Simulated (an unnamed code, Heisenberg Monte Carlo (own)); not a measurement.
# From J_ij to an ordering temperature, by hand: EuPd2

Task: from a short table of exchange couplings for EuPd2, derive the molecular field and what follows from it.

Calculated with the unnamed code; PBEsol with U = 6 eV on Eu f; plane-wave spin-polarised DFT, collinear, default PAW files, exchange couplings from one run's states.

In doubt: couplings from runs with rigid moments are approximate, which bears on exchange couplings and what follows from them.

### 1. Starting point

Symmetry: Fd-3m, No. 227, cubic system. Conventional cell: a = 7.771 Å, b = 7.771 Å, c = 7.771 Å, α = 90.00°, β = 90.00°, γ = 90.00°. Nearest to Eu lie 12 Pd at 3.22 Å and 4 Eu at 3.36 Å. Pd has 6 Pd at 2.75 Å and 6 Eu at 3.22 Å nearest. Farther neighbours are not listed.

### 2. Given

File input.yaml:

```yaml
crystal:
  lattice:
    - [0.0, 3.885494814, 3.885494814]
    - [3.885494814, 0.0, 3.885494814]
    - [3.885494814, 3.885494814, 0.0]
  atoms:
    - { symbol: Eu, position: [0.25, 0.25, 0.25], spin: 7.0 }
    - { symbol: Eu, position: [0.0, 0.0, 0.0], spin: 7.0 }
    - { symbol: Pd, position: [0.625, 0.625, 0.125] }
    - { symbol: Pd, position: [0.625, 0.125, 0.625] }
    - { symbol: Pd, position: [0.625, 0.625, 0.625] }
    - { symbol: Pd, position: [0.125, 0.625, 0.625] }
magnetization:
  spin_polarized: true
kpoints:
  mp_grid: { grid: [8, 8, 8] }
  band_path:
    path:
      - [0.0, 0.0, 0.0]
      - [0.5, 0.0, 0.5]
      - [0.625, 0.25, 0.625]
      - [0.375, 0.375, 0.75]
      - [0.0, 0.0, 0.0]
      - [0.5, 0.5, 0.5]
      - [0.5, 0.25, 0.75]
    npoints: 11
hamiltonian:
  xc: pbesol
  hubbard:
    sites: [{ species: Eu, l: f, u_eff: 6.0 }]
    projectors: ortho-atomic
scf:
  occupations: { method: fermi_dirac, width: 0.05 }
  lower_state_search: "off"
output:
  write_bands: true
  eigenstates:
    nscf_kmesh: { grid: [8, 8, 8] }
    top_band: c159
    exchange_couplings: { magnetic: [{ species: Eu }] }
checkpoint:
  read: ground.run
```

Run with:

```console
$ dft run input.yaml --threads 4 --pin off --max-ram 15360MiB --backend cpu --events-out ev --progress --plain --runs-dir out
```

Numbers of over 12 decimals in the logs are rounded to 6 here.

Output:

```text
Engine: dft, aarch64-unknown-linux-gnu
Pseudopotentials: kind: paw
Pseudopotential: Eu, paw, valence charge 17, recommended cutoff 420 eV (normal), Eu.paw
Pseudopotential: Pd, paw, valence charge 18, recommended cutoff 420 eV (normal), Pd.paw
Functional definition: PBEsol
  exchange = pbesol_x
  correlation = pbesol_c
Crystal: 6 atoms, lattice volume = 117.319 Å³
Basis set: ecut = 420 eV, 2277 PW (Γ)
[...]
k-point 1 ↑: bands = [... 49 lower, 15.0720, 15.1669, 15.1669, 15.2695, 15.2840, 15.2840, 15.3059, 16.1017, ... 15 higher]
  k-point 2 ↑: bands = [... 49 lower, 14.9517, 15.0573, 15.0573, 15.1321, 15.2824, 15.2824, 15.3185, 15.5881, ... 15 higher]
  k-point 28 ↓: bands = [... 49 lower, 19.3464, 19.9999, 19.9999, 20.9410, 20.9410, 22.3921, 22.3921, 22.6000, ... 15 higher]
Occupation matrices written to <dir>
[key lines of the parts left out:]
SCF converged after 2 iterations
Magnetization: 14.2015 μB (60.1008 up, 45.8992 down)
Free energy (F): -44958.923947 eV
Fermi energy:    16.530454 eV
```

Elapsed: 14 min, on 4 threads of Arm Neoverse V1, shared host; peak memory 3.9 GiB; 57 min of CPU time.

This run about the ferromagnetic state, at constrained moments, gave the couplings below. The convention is E = −Σ J_ij e_i·e_j over ordered pairs of unit vectors, so every pair counts twice and J > 0 favours parallel moments. The Eu atoms that carry the moments see the same couplings, so one of them stands for all; s is +1 for neighbours whose moment is parallel in this state and −1 for opposed ones.

```tsv
distance (Å)	neighbours z	s	J (meV)
3.36	4	+1	2.27
5.49	12	+1	0.173
6.44	12	+1	0.214
7.77	6	+1	0.0344
8.47	12	+1	0.014
9.52	24	+1	0.025
10.09	16	+1	0.0222
```

Shells beyond 10.09 Å are left out: from this cut on the running sum stays, over the next shells, within 2.5 % of the sum out to 11.0 Å, so closeness to the program's value is partly built in; the exercise shows the formula.

### 3. Mean-field temperature

In mean field each spin sees h = 2 J₀ m along its own direction, with J₀ = Σ z s J (the 2 comes from counting each pair twice). For classical unit spins m = coth x − 1/x with x = h/k_BT, which is x/3 for small x, so order sets in at k_BT = 2 J₀/3.

| distance (Å) | z × s × J | term (meV) | running J₀ (meV) | 2 J₀/3k_B (K) |
| --- | --- | --- | --- | --- |
| 3.36 | 4 × (+1) × (2.27) | 9.08 | 9.08 | 70.2 |
| 5.49 | 12 × (+1) × (0.173) | 2.08 | 11.2 | 86.3 |
| 6.44 | 12 × (+1) × (0.214) | 2.57 | 13.7 | 106 |
| 7.77 | 6 × (+1) × (0.0344) | 0.206 | 13.9 | 108 |
| 8.47 | 12 × (+1) × (0.014) | 0.168 | 14.1 | 109 |
| 9.52 | 24 × (+1) × (0.025) | 0.600 | 14.7 | 114 |
| 10.09 | 16 × (+1) × (0.0222) | 0.355 | 15.1 | 116 |

With k_B = 0.08617 meV/K: T = 2 × 15.05 / (3 × 0.08617) = 116 K. The program, summing all shells, gives 121 K.

### 4. A check against total energies

The energy of a collinear order is −Σ z s J a spin, with the signs s of that order. Summed by program over every pair out to 11.0 Å, against the free energies of self-consistent runs at a smearing of 0.05 eV (meV a magnetic atom, above «ferro ++»; q in fractions of the reciprocal vectors of the smallest cell):

| typed order | from the couplings | self-consistent | largest moment (μB) |
| --- | --- | --- | --- |
| antiferro q=(0,0,1/2) +−+− | 12.1 | 11.9 | 6.93 |
| antiferro q=(0,1/2,1/2) +−+− | 15.8 | 15.4 | 6.92 |
| antiferro q=(0,0,1/2) +−−+ | 18.4 | 17.6 | 6.91 |
| antiferro +− | 24.4 | 23.3 | 6.90 |

### 5. Summary of results

| Item | Value |
| --- | --- |
| J₀ from the table | 15.1 meV |
| mean-field temperature by hand | 116 K |
| mean-field temperature of the program | 121 K |

The table gives J₀ = 15.1 meV and a mean-field temperature of 116 K, 3.7 % from the program's value. Summed by distance, the neighbours at 3.36 Å support the order most, with 9.08 meV. The couplings miss the energies of the other orders by up to 5 %; leaving out the last 1 Å of pairs moves the sums by up to 0.709 meV. Fluctuations lower the estimate: 97.8 K by Tyablikov, 89.4 K by Monte Carlo (own code), smoothed heat-capacity peak and 102 K by its susceptibility peak, against 121 K in mean field.

To bear in mind: Couplings at another state differ pair by pair by 17 % of their summed size (both at rigid moments); this tests the other formula, not the couplings tabled. In sibling runs with other settings (the kind of rotation, the Hubbard U and the functional; 1 of 5 at rigid moments) the mean-field temperature, where this order stays the lowest by its couplings, runs from 101 to 179 K. This exercise is set only for crystals whose listed pairs give the program's mean-field value within 4 %, so that agreement is no test of the method. Temperatures are for classical spins of fixed length. Couplings of f moments are uncertain: rigid ones can be several times the constrained ones, and both can miss. The cell is a computed entry of a database, at its computed volume; whether it is the phase that this substance takes at low temperature was not checked, so the results belong to this structure alone. The program's own search for lower states was off in the run that this rests on. The 4f shell is half filled, so it carries no orbital moment to first order.

[Logs and program files are shortened in this print: banners, set-up blocks, solver, clock and traceback lines can be left out without a mark of their own.]

[Logs are printed without paths, hosts, clocks, repeated set-up lines and the standing remarks that a program may print on its own settings, such as how far it seeks lower states.]

[Hosts, paths, dates, database ids (printed as entryN), source tags and the programs' standing remarks are cut or masked in the printed files.]

[Where a cell is said to come from a database of computed structures, the database is the Materials Project.]
